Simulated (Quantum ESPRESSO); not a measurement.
# CaO (Lime): phonons by linear response, part 3 of 3

How does CaO (Lime) vibrate, and is this structure a minimum?

Quantum ESPRESSO 7.5; DFT LDA, scalar-relativistic, plane waves, PseudoDojo norm-conserving pseudopotentials.

So far, highest frequency (cm⁻¹): step 7 (interpolated phonon bands) 571. The relaxed cell has a = 4.704 Å (conventional setting).

**9. Modes with the sum rule (continued)**

Unit eigenvectors of the mass-weighted matrix after the sum rule; no LO-TO term. The modes at Γ (shares of kinetic energy by element, %):

```
mode  frequency (cm⁻¹)  symmetry  Ca %  O %
   1               0.0  acoustic    71   29
   2               0.0  acoustic    71   29
   3               0.0  acoustic    71   29
   4             290.9       T1u    29   71
   5             290.9       T1u    29   71
   6             290.9       T1u    29   71
```

Displacements in mode 5 (290.9 cm⁻¹), the largest set to 1:
```
Ca1  0.00  0.00 -0.40
O2   0.00  0.00  1.00
```

Degenerate modes summed, no LO-TO term. Infrared lines, with heights relative to the strongest:

```csv
position (cm⁻¹),lines merged,label,"IR intensity, relative"
291,3,T1u,100
```

Static dielectric tensor (ions relaxed, fixed cell):

```
14.92  0.00  0.00
 0.00 14.92  0.00
 0.00  0.00 14.92
```

The rule moves no optical mode by more than 0.1 cm⁻¹.

**10. Sum rules set otherwise: a sum rule for molecules or wires on a crystal**

This rule also removes rotations, which suits molecules and not a crystal; it is tried to see the harm.

The input, dynmat.in:

```
 &input
    fildyn='x.dyn1',
    asr='zero-dim',
    fileig='dynmat.eig',
    lperm=.true.,
 /
```

Launch:

```console
$ dynmat.x -in dynmat.in > dynmat.out
```

Output:

```text
[banner, memory and clock lines left out]
Program DYNMAT v.7.5

     Reading Dynamical Matrix from file x.dyn1
     ...Force constants read
     ...epsilon and Z* read
     Acoustic Sum Rule: || Z*(ASR) - Z*(orig)|| =    4.757139E+00
     Acoustic Sum Rule: ||dyn(ASR) - dyn(orig)||=    2.071553E-01
     A direction for q was not specified:TO-LO splitting will be absent

     Polarizability (A^3 units)
     multiply by 0.511132 for Clausius-Mossotti correction
         5.942174    0.000000    0.000000
        -0.000000    5.942174   -0.000000
         0.000000    0.000000    5.942174

     IR activities are in (D/A)^2/amu units

# mode   [cm-1]    [THz]      IR
    1     -0.00   -0.0000    0.0000
    2     -0.00   -0.0000    0.0000
    3      0.00    0.0000    0.0000
    4      0.00    0.0000    0.0000
    5      0.00    0.0000    0.0000
    6    290.91    8.7212   11.4153

Electronic dielectric permittivity tensor (relative, adimensional)
         3.869320    0.000000    0.000000
        -0.000000    3.869320   -0.000000
         0.000000    0.000000    3.869320

 ... with zone-center polar mode contributions
         7.554225   -3.684906   -3.684906
        -3.684906    7.554225    3.684906
        -3.684906    3.684906    7.554225
```

The job ended after 0.46 s (1 thread of Arm Neoverse V1, shared host).

The run ended normally, but on settings that are not sound.

The fault: a sum rule for molecules or wires on a crystal; 2 optical modes are projected out to zero frequency, as if they were rotations, and the static dielectric tensor is spoilt.

For a crystal the rule has to be 'simple' or 'crystal'.

Zone-centre frequencies as printed; negative means imaginary. Modes:

| mode | frequency (cm⁻¹) |
| --- | --- |
| 1 | 0 |
| 2 | 0 |
| 3 | 0 |
| 4 | 0 |
| 5 | 0 |
| 6 | 290.9 |

**11. The LO-TO splitting (1 0 0)**

A longitudinal polar mode sets up a macroscopic field that stiffens it; the term hangs on the direction from which q goes to zero.

The input, dynmat.in:

```
 &input
    fildyn='x.dyn1',
    asr='simple',
    fileig='dynmat.eig',
    q(1)=1.0,
    q(2)=0.0,
    q(3)=0.0,
 /
```

Launch:

```console
$ dynmat.x -in dynmat.in > dynmat.out
```

Output:

```text
[banner, memory and clock lines left out]
Program DYNMAT v.7.5

     Reading Dynamical Matrix from file x.dyn1
     ...Force constants read
     ...epsilon and Z* read

     Polarizability (A^3 units)
     multiply by 0.511132 for Clausius-Mossotti correction
         5.942174    0.000000    0.000000
        -0.000000    5.942174   -0.000000
         0.000000    0.000000    5.942174

     IR activities are in (D/A)^2/amu units

# mode   [cm-1]    [THz]      IR
    1      0.00    0.0000    0.0000
    2      0.00    0.0000    0.0000
    3      0.00    0.0000    0.0000
    4    290.90    8.7211   11.4153
    5    290.90    8.7211   11.4153
    6    571.32   17.1278   11.4153
```

The job ended after 0.46 s (1 thread).

Numbers from this step:

```
highest mode moved by the LO-TO term : 571.3 cm⁻¹
```

Zone-centre frequencies as printed; negative means imaginary. Modes:

```csv
mode,frequency (cm⁻¹)
1,0
2,0
3,0
4,290.9
5,290.9
6,571.3
```

The field moves one mode, from 291 to 571 cm⁻¹; the others stay.

**12. The dispersion under another sum rule (asr no)**

The sum rule corrects the force constants themselves, so it can shift branches at any wavevector, low ones most.

The input, matdyn.in:

```
 &input
    asr='no',
    flfrc='x.fc',
    flfrq='x.freq',
    flvec='x.modes',
    q_in_band_form=.true.,
    q_in_cryst_coord=.true.,
 /
8
  0.0000000   0.0000000   0.0000000   8  ! GAMMA
 -0.0000000   0.5000000   0.5000000   8  ! X
 -0.0000000   0.6250000   0.3750000   1  ! U
 -0.3750000   0.3750000  -0.0000000   8  ! K
  0.0000000   0.0000000   0.0000000   8  ! GAMMA
 -0.0000000   0.5000000  -0.0000000   8  ! L
 -0.2500000   0.5000000   0.2500000   8  ! W
 -0.0000000   0.5000000   0.5000000   1  ! X
```

Launch:

```console
$ matdyn.x -in matdyn.in > matdyn.out
```

Output:

```text
[banner, memory and clock lines left out]
Program MATDYN v.7.5

 mass for atomic type   1 not given; uses mass from file x.fc
 mass for atomic type   2 not given; uses mass from file x.fc
```

Elapsed: 0.48 s, on 1 thread.

Read from the output:

```
lowest frequency on the path : 1.538 cm⁻¹
```

At the labelled points the branches move by no more than 1.6 cm⁻¹.

**13. What came out**

```yaml
space_group_after_relaxation: Fm-3m
volume_per_atom: 13.0 Å³
gap_on_the_k_mesh: 3.45 eV
highest_optical_zone_centre_mode_no_lo_to_term: 290.9 cm⁻¹
highest_mode_moved_by_the_lo_to_term: 571.3 cm⁻¹
mean_high_frequency_dielectric_constant: 3.87
largest_born_charge_in_size_third_of_the_trace: 2.38 e
mean_static_dielectric_constant: 14.9
q_mesh: 4×4×4
lowest_mode_on_the_q_mesh_acoustic_ones_at_the_zone_centre_apart: 137.0 cm⁻¹
zero_point_energy_per_atom: 56.0 meV
heat_capacity_at_300_k: 20.8 J/(mol atoms K)
vibrational_entropy_at_300_k: 19.4 J/(mol atoms K)
imaginary_modes_on_the_q_mesh: none
```

What this shows: CaO (Lime) is dynamically stable on the 4×4×4 mesh; its spectrum reaches 571 cm⁻¹. At the LDA level the optical modes of CaO (Lime) at the zone centre (no LO-TO term) lie at 291 cm⁻¹. Along the directions run, the highest mode that the macroscopic field moves lies at 571 cm⁻¹. Lattice motion raises the mean dielectric constant from 3.869 to 14.92. The Born charge of Ca is 2.379 e against a formal charge of +2, somewhat above it. The Lyddane-Sachs-Teller relation holds: (ωLO/ωTO)² is 3.86 and ε₀/ε∞ is 3.86. These are harmonic frequencies at zero temperature: anharmonic shifts and linewidths and thermal expansion are left out.

[Host names and launcher messages were left out of these logs when they were recorded.]

[Logs are printed without paths, hosts, clocks, repeated set-up lines and the standing remarks that a program may print on its own settings, such as how far it seeks lower states.]

[Hosts, paths, dates, database ids (printed as entryN), source tags and the programs' standing remarks are cut or masked in the printed files.]
